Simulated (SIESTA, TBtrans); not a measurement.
# point contact of two Au(111) tips, apexes (Au and Au) 2.8 Å apart as built, 3 x 3 cell: electron transport, first of a series, part 2 of 4

The experiment to be met: in break junctions of the monovalent metals, Au among them, the last plateau before tunnelling lies close to 1 G0 and is taken as a one-atom contact (Quantum properties of atomic-sized conductors (review, 2002), arXiv cond-mat/0208239). Aim: the trend of the conductance over a series that starts from point contact of two Au(111) tips, apexes (Au and Au) 2.8 Å apart as built, 3 x 3 cell. The current runs along the third cell vector; the first and last atoms are layers of the leads.

SIESTA 5.4.2 and TBtrans 5.4.2; PBEsol, numerical atomic orbitals (SZP), PseudoDojo norm-conserving files converted to PSML; Green functions with half-infinite leads (the session's first sound run).

So far. Step 2 (Bulk run of the lead): SIESTA lists orbital radii in bohr. The longest on the lead's atoms, 6.08 bohr, is 3.22 Å, so two such orbitals overlap up to 6.44 Å; the nearest atoms of layers two apart are 9.78 Å apart. The projectors of the pseudopotentials let the Hamiltonian reach a little farther than the overlap. Step 3 (The junction at zero bias, case apex distance 2.8 Å): This run is periodic; the leads' self-energies come in only at the next step.

## Step 4: Transmission at zero bias, case apex distance 2.8 Å

This step: PBEsol, numerical atomic orbitals (SZP), PseudoDojo norm-conserving files converted to PSML; Hamiltonian of the periodic cell between leads' self-energies (TBtrans 5.4.2).

With the Hamiltonian fixed, the transmission follows on an energy grid along the real axis; no further self-consistency is needed.

Input file TBT.fdf:

```
TS.Voltage 0 eV
TBT.HS DEV.TSHS
%block TBT.k
  4 0 0 0.0
  0 4 0 0.0
  0 0 1 0.0
%endblock TBT.k
%block TBT.Contour.line
  from -1.02 eV to 1.02 eV
  delta 0.04 eV
  method mid-rule
%endblock TBT.Contour.line
TBT.T.Bulk true
TBT.DOS.Gf true
TBT.T.Eig 3
TBT.Elecs.Eta 0.0001 eV
%include DEV.fdf
```

Command:

```sh
> OMP_NUM_THREADS=1 mpirun -n 4 tbtrans TBT.fdf > s0.tbt0.out
```

The log of the run:

```text
[set-up: chosen lines alone; mixer, timer, moment and ruler lines and repeats of a warning are left out throughout]
                           *  WELCOME TO TBtrans  *
reinit: Reading from file TBT.fdf
reinit: System Label: DEV
tbt: Number of transport k-points = 10
tbt: Electronic temperature (reference)             =  300.0000 K
tbt: No applied bias
tbt:           >> Electrodes <<
tbt: >> Left
tbt:   Chemical shift                               =    0.000000 eV
tbt:   Electronic temperature                       =  300.000000 K
tbt:   Electrode self-energy imaginary Eta          =  0.1000E-03 eV
tbt: >> Right
tbt:   Chemical shift                               =    0.000000 eV
tbt:   Electronic temperature                       =  300.000000 K
tbt:   Electrode self-energy imaginary Eta          =  0.1000E-03 eV
ts:              >> TBtrans contour <<
 Left principal cell is perfect!
 Right principal cell is perfect!
Region (17): [A]-device
  [ 28 -- 44 ]
  [ 1 -- 27 ]
  [ 28 -- 31 ]
  [ 45 -- 71 ]
  [ 33 -- 44 ]
Region (3): [TRI] device region
tbt: [memory] sum of electrode and sparse: 26.676 MB
tbt: Estimated file size of DEV.TBT.nc: 1.818 MB
[...]
Currents (ensure entire Fermi function window):
Left -> Right, V [V] / I [A]:  0.00000     V /  0.00000     A
Left -> Right, V [V] / P [W]:  0.00000     V /  0.00000     W
```

Elapsed: 9.4 min, on 4 MPI ranks of Arm Neoverse V1, shared host; peak memory 0.39 GiB.

Numbers from this step:

```
transmission at the Fermi level : 0.9432
open channels of the lead       : 7.685
conductance                     : 0.9373 G₀
thermopower                     : 2.440 μV/K
```

One spin. Table of transmission by energy, zero at the Fermi level:

| energy (eV) | transmission |
| --- | --- |
| -1.000 | 0.775 |
| -0.920 | 0.803 |
| -0.800 | 0.839 |
| -0.720 | 0.836 |
| -0.600 | 0.845 |
| -0.520 | 0.868 |
| -0.440 | 0.902 |
| -0.360 | 0.966 |
| -0.320 | 0.952 |
| -0.240 | 0.945 |
| -0.160 | 0.950 |
| -0.040 | 0.949 |
| 0.000 | 0.943 |
| 0.040 | 0.932 |
| 0.160 | 0.961 |
| 0.240 | 0.793 |
| 0.320 | 0.752 |
| 0.440 | 0.765 |
| 0.520 | 0.789 |
| 0.600 | 0.819 |
| 0.720 | 0.879 |
| 0.800 | 0.926 |
| 0.920 | 1.01 |
| 1.000 | 1.06 |

At the mean Fermi level; k in fractions of b1, b2. Transmission by k:

| k1 | k2 | weight | t |
| --- | --- | --- | --- |
| -0.25 | -1.09e-17 | 0.125 | 0.9511 |
| 0 | 0 | 0.0625 | 0.1841 |
| 0.5 | 2.17e-17 | 0.0625 | 1.023 |
| -0.25 | 0.25 | 0.125 | 1.022 |
| 0 | 0.25 | 0.125 | 0.9511 |
| 0.25 | 0.25 | 0.125 | 0.9511 |
| 0.5 | 0.25 | 0.125 | 1.022 |
| -0.25 | 0.5 | 0.125 | 1.022 |
| 0 | 0.5 | 0.0625 | 1.023 |
| 0.5 | 0.5 | 0.0625 | 1.023 |

One spin. Table of open channels of the lead by energy, zero at the Fermi level:

| energy (eV) | open channels of the lead |
| --- | --- |
| -1.000 | 5.69 |
| -0.920 | 5.69 |
| -0.800 | 5.69 |
| -0.720 | 5.81 |
| -0.600 | 5.81 |
| -0.520 | 5.81 |
| -0.440 | 6.56 |
| -0.320 | 7.31 |
| -0.240 | 7.68 |
| -0.160 | 7.68 |
| -0.040 | 7.68 |
| 0.000 | 7.69 |
| 0.040 | 7.69 |
| 0.160 | 7.31 |
| 0.240 | 7.31 |
| 0.320 | 7.31 |
| 0.440 | 7.31 |
| 0.520 | 7.31 |
| 0.600 | 7.31 |
| 0.720 | 7.31 |
| 0.800 | 7.31 |
| 0.920 | 7.31 |
| 1.000 | 7.31 |

Table of eigenchannel transmission by energy, zero at the Fermi level:

| energy (eV) | channel 1 | channel 2 | channel 3 |
| --- | --- | --- | --- |
| -1.000 | 0.771 | 0.00240 | 0.00143 |
| -0.920 | 0.799 | 0.00237 | 0.00159 |
| -0.880 | 0.812 | 0.00241 | 0.00170 |
| -0.800 | 0.834 | 0.00261 | 0.00198 |
| -0.720 | 0.830 | 0.00295 | 0.00233 |
| -0.640 | 0.830 | 0.00348 | 0.00277 |
| -0.600 | 0.839 | 0.00378 | 0.00302 |
| -0.520 | 0.860 | 0.00449 | 0.00361 |
| -0.440 | 0.892 | 0.00544 | 0.00434 |
| -0.360 | 0.954 | 0.00663 | 0.00524 |
| -0.320 | 0.939 | 0.00731 | 0.00573 |
| -0.240 | 0.930 | 0.00874 | 0.00688 |
| -0.160 | 0.932 | 0.0103 | 0.00824 |
| -0.120 | 0.931 | 0.0112 | 0.00902 |
| -0.040 | 0.925 | 0.0132 | 0.0108 |
| 0.000 | 0.917 | 0.0143 | 0.0118 |
| 0.040 | 0.904 | 0.0155 | 0.0129 |
| 0.120 | 0.757 | 0.0179 | 0.0153 |
| 0.160 | 0.930 | 0.0181 | 0.0129 |
| 0.240 | 0.759 | 0.0213 | 0.0126 |
| 0.320 | 0.713 | 0.0249 | 0.0147 |
| 0.360 | 0.710 | 0.0269 | 0.0160 |
| 0.440 | 0.715 | 0.0315 | 0.0187 |
| 0.520 | 0.730 | 0.0365 | 0.0219 |
| 0.600 | 0.752 | 0.0420 | 0.0255 |
| 0.640 | 0.765 | 0.0451 | 0.0274 |
| 0.720 | 0.795 | 0.0521 | 0.0310 |
| 0.800 | 0.832 | 0.0601 | 0.0346 |
| 0.880 | 0.873 | 0.0689 | 0.0382 |
| 0.920 | 0.894 | 0.0735 | 0.0401 |
| 1.000 | 0.937 | 0.0832 | 0.0435 |

The conductance is 0.937 G0. The largest eigenchannels at the Fermi level pass 0.92, 0.014 and 0.012 (means over the transverse mesh). By hand: With G0 = 2e²/h = 77.48 µS, G = 0.937 × 77.48 µS = 72.6 µS, a resistance of 13.8 kΩ a cell.

## Step 5: Self-consistent junction, 0 V, case apex distance 2.95 Å

This step: PBEsol, numerical atomic orbitals (SZP), PseudoDojo norm-conserving files converted to PSML; periodic run of the junction (SIESTA 5.4.2).

Changed here: apex distance 2.95 Å.

Input file DEV.fdf:

```
SystemLabel DEV
NumberOfAtoms 71
NumberOfSpecies 1
%block ChemicalSpeciesLabel
  1 79 Au
%endblock ChemicalSpeciesLabel
LatticeConstant 1.0 Ang
%block LatticeVectors
  8.845906 0.000000 0.000000
  4.422953 7.660779 0.000000
  0.000000 0.000000 26.784751
%endblock LatticeVectors
AtomicCoordinatesFormat Ang
%block AtomicCoordinatesAndAtomicSpecies
  0.000000 0.000000 1.203775 1
  1.474318 2.553593 1.203775 1
  2.948635 5.107186 1.203775 1
  2.948635 0.000000 1.203775 1
  4.422953 2.553593 1.203775 1
  5.897271 5.107186 1.203775 1
  5.897271 0.000000 1.203775 1
  7.371588 2.553593 1.203775 1
  8.845906 5.107186 1.203775 1
  1.474318 0.851198 3.611326 1
  2.948635 3.404791 3.611326 1
  4.422953 5.958384 3.611326 1
  4.422953 0.851198 3.611326 1
  5.897271 3.404791 3.611326 1
  7.371588 5.958384 3.611326 1
  7.371588 0.851198 3.611326 1
  8.845906 3.404791 3.611326 1
  10.320223 5.958384 3.611326 1
  2.948635 1.702395 6.018877 1
  4.422953 4.255988 6.018877 1
  5.897271 6.809581 6.018877 1
  5.897271 1.702395 6.018877 1
  7.371588 4.255988 6.018877 1
  8.845906 6.809581 6.018877 1
  8.845906 1.702395 6.018877 1
  10.320223 4.255988 6.018877 1
  11.794541 6.809581 6.018877 1
  5.897271 5.107186 8.426427 1
  4.422953 2.553593 8.426427 1
  7.371588 2.553593 8.426427 1
  5.897271 3.404791 10.713600 1
  5.897271 3.404791 13.663600 1
  5.897271 5.107186 15.950773 1
  4.422953 2.553593 15.950773 1
  7.371588 2.553593 15.950773 1
  2.948635 1.702395 18.358324 1
  4.422953 4.255988 18.358324 1
  5.897271 6.809581 18.358324 1
  5.897271 1.702395 18.358324 1
  7.371588 4.255988 18.358324 1
  8.845906 6.809581 18.358324 1
  8.845906 1.702395 18.358324 1
  10.320223 4.255988 18.358324 1
  11.794541 6.809581 18.358324 1
  0.000000 0.000000 20.765875 1
  1.474318 2.553593 20.765875 1
  2.948635 5.107186 20.765875 1
  2.948635 0.000000 20.765875 1
  4.422953 2.553593 20.765875 1
  5.897271 5.107186 20.765875 1
  5.897271 0.000000 20.765875 1
  7.371588 2.553593 20.765875 1
  8.845906 5.107186 20.765875 1
  1.474318 0.851198 23.173425 1
  2.948635 3.404791 23.173425 1
  4.422953 5.958384 23.173425 1
  4.422953 0.851198 23.173425 1
  5.897271 3.404791 23.173425 1
  7.371588 5.958384 23.173425 1
  7.371588 0.851198 23.173425 1
  8.845906 3.404791 23.173425 1
  10.320223 5.958384 23.173425 1
  2.948635 1.702395 25.580976 1
  4.422953 4.255988 25.580976 1
  5.897271 6.809581 25.580976 1
  5.897271 1.702395 25.580976 1
  7.371588 4.255988 25.580976 1
  8.845906 6.809581 25.580976 1
  8.845906 1.702395 25.580976 1
  10.320223 4.255988 25.580976 1
  11.794541 6.809581 25.580976 1
%endblock AtomicCoordinatesAndAtomicSpecies
XC.Functional GGA
XC.Authors PBEsol
PAO.BasisSize SZP
PAO.EnergyShift 0.01 Ry
PAO.SplitNorm 0.15
Mesh.Cutoff 300 Ry
ElectronicTemperature 300 K
Spin non-polarized
MaxSCFIterations 200
SCF.MustConverge true
SCF.DM.Tolerance 0.0001
SCF.H.Tolerance 0.001 eV
SCF.Mixer.Method Pulay
SCF.Mixer.Weight 0.05
SCF.Mixer.History 10
WriteMullikenPop 1
%block kgrid.MonkhorstPack
  4 0 0 0.0
  0 4 0 0.0
  0 0 2 0.0
%endblock kgrid.MonkhorstPack
%block TS.Elecs
  Left
  Right
%endblock TS.Elecs
%block TS.Elec.Left
  HS ELEC.TSHS
  chemical-potential Left
  semi-inf-direction -A3
  electrode-position 1
  bulk false
  Eta 0.0001 eV
  Out-of-core true
  tbt.Out-of-core false
%endblock TS.Elec.Left
%block TS.Elec.Right
  HS ELEC.TSHS
  chemical-potential Right
  semi-inf-direction +A3
  electrode-position end -1
  bulk false
  Eta 0.0001 eV
  Out-of-core true
  tbt.Out-of-core false
%endblock TS.Elec.Right
%block TS.ChemPots
  Left
  Right
%endblock TS.ChemPots
%block TS.ChemPot.Left
  mu V/2
  contour.eq
    begin
      C-Left
      T-Left
    end
%endblock TS.ChemPot.Left
%block TS.Contour.C-Left
  part circle
  from -130.0 eV + V/2 to -10 kT + V/2
  points 40
  method g-legendre
%endblock TS.Contour.C-Left
%block TS.Contour.T-Left
  part tail
  from prev to inf
  points 10
  method g-fermi
%endblock TS.Contour.T-Left
%block TS.ChemPot.Right
  mu -V/2
  contour.eq
    begin
      C-Right
      T-Right
    end
%endblock TS.ChemPot.Right
%block TS.Contour.C-Right
  part circle
  from -130.0 eV - V/2 to -10 kT - V/2
  points 40
  method g-legendre
%endblock TS.Contour.C-Right
%block TS.Contour.T-Right
  part tail
  from prev to inf
  points 10
  method g-fermi
%endblock TS.Contour.T-Right
TS.Elecs.Neglect.Principal true
TS.Contours.Eq.Pole 2.5 eV
%block TS.Contours.nEq
  neq
%endblock TS.Contours.nEq
%block TS.Contour.nEq.neq
  part line
  from -|V|/2 - 5 kT to |V|/2 + 5 kT
  delta 0.02 eV
  method mid-rule
%endblock TS.Contour.nEq.neq
SaveElectrostaticPotential true
DM.UseSaveDM true
SolutionMethod diagon
TS.HS.Save true
```

Command:

```sh
> OMP_NUM_THREADS=1 mpirun -n 4 siesta DEV.fdf > s1.scf0.out
```

The log of the run:

```text
[...]
initatomlists: Number of atoms, orbitals, and projectors:     71   923  1775
siesta: k-grid: Number of k-points = 23
Attempting to read DM from file... Failed...
InitMesh: MESH = 80 x 80 x 288 = 1843200
[...]
iscf     Eharris(eV)        E_KS(eV)     FreeEng(eV)     dDmax    Ef(eV) dHmax(eV)
[...]
scf:   20  -284670.193652  -284670.193662  -284670.245992  0.000039 -2.332907  0.002112
   scf:   21  -284670.193660  -284670.193661  -284670.245993  0.000016 -2.333193  0.001404
   scf:   22  -284670.193659  -284670.193660  -284670.245996  0.000020 -2.333365  0.001169
   scf:   23  -284670.193644  -284670.193652  -284670.245998  0.000028 -2.333598  0.000525
[...]
SCF Convergence by DM+H criterion
max |DM_out - DM_in|         :     0.0000284931
max |H_out - H_in|      (eV) :     0.0005251272
SCF cycle converged after 23 iterations
siesta:         Total = -284670.193652
siesta:         Fermi =      -2.333598
dhscf: Vacuum level (max, mean) =    1.537304    1.286589 eV
Job completed
```

It took 10 min on 4 MPI ranks; peak memory 1.2 GiB.

The largest force on an atom between the electrode layers is 2.5 eV/Å, so this geometry lies well off its minimum at this level.

## Step 6: Transmission at zero bias, case apex distance 2.95 Å

This step: PBEsol, numerical atomic orbitals (SZP), PseudoDojo norm-conserving files converted to PSML; Hamiltonian of the periodic cell between leads' self-energies (TBtrans 5.4.2).

TBT.fdf is that of step 4.

Command:

```sh
> OMP_NUM_THREADS=1 mpirun -n 4 tbtrans TBT.fdf > s1.tbt0.out
```

The log of the run:

```text
[set-up: chosen lines alone; mixer, timer, moment and ruler lines and repeats of a warning are left out throughout]
                           *  WELCOME TO TBtrans  *
reinit: Reading from file TBT.fdf
reinit: System Label: DEV
tbt: Number of transport k-points = 10
tbt: Electronic temperature (reference)             =  300.0000 K
tbt: No applied bias
tbt:           >> Electrodes <<
tbt: >> Left
tbt:   Chemical shift                               =    0.000000 eV
tbt:   Electronic temperature                       =  300.000000 K
[...]
tbt:   Electronic temperature                       =  300.000000 K
tbt:   Electrode self-energy imaginary Eta          =  0.1000E-03 eV
ts:              >> TBtrans contour <<
 Left principal cell is perfect!
 Right principal cell is perfect!
Region (17): [A]-device
  [ 28 -- 44 ]
  [ 1 -- 27 ]
  [ 28 -- 31 ]
  [ 45 -- 71 ]
  [ 33 -- 44 ]
Region (3): [TRI] device region
tbt: [memory] sum of electrode and sparse: 26.676 MB
tbt: Estimated file size of DEV.TBT.nc: 1.818 MB
[...]
Currents (ensure entire Fermi function window):
Left -> Right, V [V] / I [A]:  0.00000     V /  0.00000     A
Left -> Right, V [V] / P [W]:  0.00000     V /  0.00000     W
```

The job ended after 9.6 min (4 MPI ranks; peak memory 0.39 GiB).

One spin. Transmission against energy, zero at the Fermi level:

| energy (eV) | transmission |
| --- | --- |
| -1.000 | 0.663 |
| -0.920 | 0.697 |
| -0.800 | 0.747 |
| -0.720 | 0.758 |
| -0.600 | 0.769 |
| -0.520 | 0.800 |
| -0.440 | 0.851 |
| -0.320 | 0.892 |
| -0.240 | 0.905 |
| -0.160 | 0.924 |
| -0.040 | 0.939 |
| 0.000 | 0.939 |
| 0.040 | 0.935 |
| 0.160 | 0.962 |
| 0.240 | 0.744 |
| 0.320 | 0.718 |
| 0.440 | 0.733 |
| 0.520 | 0.755 |
| 0.600 | 0.782 |
| 0.720 | 0.836 |
| 0.800 | 0.881 |
| 0.920 | 0.960 |
| 1.000 | 1.02 |

The conductance is 0.934 G0, within 0.5 % of that of the case apex distance 2.8 Å. The largest eigenchannels at the Fermi level pass 0.92 and 0.0097 (means over the transverse mesh).

## Step 7: Self-consistent junction, 0 V, case apex distance 3.35 Å

This step: PBEsol, numerical atomic orbitals (SZP), PseudoDojo norm-conserving files converted to PSML; periodic run of the junction (SIESTA 5.4.2).

Changed here: apex distance 3.35 Å.

DEV.fdf, as its differences from that of step 5:

```diff
@@ -10,3 +10,3 @@
   4.422953 7.660779 0.000000
-  0.000000 0.000000 26.784751
+  0.000000 0.000000 27.184751
 %endblock LatticeVectors
@@ -45,42 +45,42 @@
   5.897271 3.404791 10.713600 1
-  5.897271 3.404791 13.663600 1
-  5.897271 5.107186 15.950773 1
-  4.422953 2.553593 15.950773 1
-  7.371588 2.553593 15.950773 1
-  2.948635 1.702395 18.358324 1
-  4.422953 4.255988 18.358324 1
-  5.897271 6.809581 18.358324 1
-  5.897271 1.702395 18.358324 1
-  7.371588 4.255988 18.358324 1
-  8.845906 6.809581 18.358324 1
-  8.845906 1.702395 18.358324 1
-  10.320223 4.255988 18.358324 1
-  11.794541 6.809581 18.358324 1
-  0.000000 0.000000 20.765875 1
-  1.474318 2.553593 20.765875 1
-  2.948635 5.107186 20.765875 1
-  2.948635 0.000000 20.765875 1
-  4.422953 2.553593 20.765875 1
-  5.897271 5.107186 20.765875 1
-  5.897271 0.000000 20.765875 1
-  7.371588 2.553593 20.765875 1
-  8.845906 5.107186 20.765875 1
-  1.474318 0.851198 23.173425 1
-  2.948635 3.404791 23.173425 1
-  4.422953 5.958384 23.173425 1
-  4.422953 0.851198 23.173425 1
-  5.897271 3.404791 23.173425 1
-  7.371588 5.958384 23.173425 1
-  7.371588 0.851198 23.173425 1
-  8.845906 3.404791 23.173425 1
-  10.320223 5.958384 23.173425 1
-  2.948635 1.702395 25.580976 1
-  4.422953 4.255988 25.580976 1
-  5.897271 6.809581 25.580976 1
-  5.897271 1.702395 25.580976 1
-  7.371588 4.255988 25.580976 1
-  8.845906 6.809581 25.580976 1
-  8.845906 1.702395 25.580976 1
-  10.320223 4.255988 25.580976 1
-  11.794541 6.809581 25.580976 1
+  5.897271 3.404791 14.063600 1
+  5.897271 5.107186 16.350773 1
+  4.422953 2.553593 16.350773 1
+  7.371588 2.553593 16.350773 1
+  2.948635 1.702395 18.758324 1
+  4.422953 4.255988 18.758324 1
+  5.897271 6.809581 18.758324 1
+  5.897271 1.702395 18.758324 1
+  7.371588 4.255988 18.758324 1
+  8.845906 6.809581 18.758324 1
+  8.845906 1.702395 18.758324 1
+  10.320223 4.255988 18.758324 1
+  11.794541 6.809581 18.758324 1
+  0.000000 0.000000 21.165875 1
+  1.474318 2.553593 21.165875 1
+  2.948635 5.107186 21.165875 1
+  2.948635 0.000000 21.165875 1
+  4.422953 2.553593 21.165875 1
+  5.897271 5.107186 21.165875 1
+  5.897271 0.000000 21.165875 1
+  7.371588 2.553593 21.165875 1
+  8.845906 5.107186 21.165875 1
+  1.474318 0.851198 23.573425 1
+  2.948635 3.404791 23.573425 1
+  4.422953 5.958384 23.573425 1
+  4.422953 0.851198 23.573425 1
+  5.897271 3.404791 23.573425 1
+  7.371588 5.958384 23.573425 1
+  7.371588 0.851198 23.573425 1
+  8.845906 3.404791 23.573425 1
+  10.320223 5.958384 23.573425 1
+  2.948635 1.702395 25.980976 1
+  4.422953 4.255988 25.980976 1
+  5.897271 6.809581 25.980976 1
+  5.897271 1.702395 25.980976 1
+  7.371588 4.255988 25.980976 1
+  8.845906 6.809581 25.980976 1
+  8.845906 1.702395 25.980976 1
+  10.320223 4.255988 25.980976 1
+  11.794541 6.809581 25.980976 1
 %endblock AtomicCoordinatesAndAtomicSpecies
```

Command:

```sh
> OMP_NUM_THREADS=1 mpirun -n 4 siesta DEV.fdf > s2.scf0.out
```

The log of the run:

```text
[...]
initatomlists: Number of atoms, orbitals, and projectors:     71   923  1775
siesta: k-grid: Number of k-points = 23
Attempting to read DM from file... Failed...
InitMesh: MESH = 80 x 80 x 288 = 1843200
[...]
iscf     Eharris(eV)        E_KS(eV)     FreeEng(eV)     dDmax    Ef(eV) dHmax(eV)
[...]
scf:   22  -284669.538604  -284669.538604  -284669.589370  0.000016 -2.325133  0.001590
   scf:   23  -284669.538609  -284669.538607  -284669.589371  0.000018 -2.325318  0.001527
   scf:   24  -284669.538605  -284669.538606  -284669.589372  0.000013 -2.325478  0.001073
   scf:   25  -284669.538603  -284669.538604  -284669.589372  0.000008 -2.325559  0.000680
[...]
SCF Convergence by DM+H criterion
max |DM_out - DM_in|         :     0.0000075750
max |H_out - H_in|      (eV) :     0.0006796524
SCF cycle converged after 25 iterations
siesta:         Total = -284669.538604
siesta:         Fermi =      -2.325559
dhscf: Vacuum level (max, mean) =    1.541455    1.197241 eV
Job completed
```

Wall time 11 min (4 MPI ranks); peak memory 1.2 GiB.

The largest force on an atom between the electrode layers is 2.5 eV/Å, so this geometry lies well off its minimum at this level.

(Part 2 of 4 ends here.)

[Logs are printed without paths, hosts, clocks, repeated set-up lines and the standing remarks that a program may print on its own settings, such as how far it seeks lower states.]

[Hosts, paths, dates, database ids (printed as entryN), source tags and the programs' standing remarks are cut or masked in the printed files.]

[The hand estimate by Mott's formula is printed only where it lies within 25 % of the full integral.]
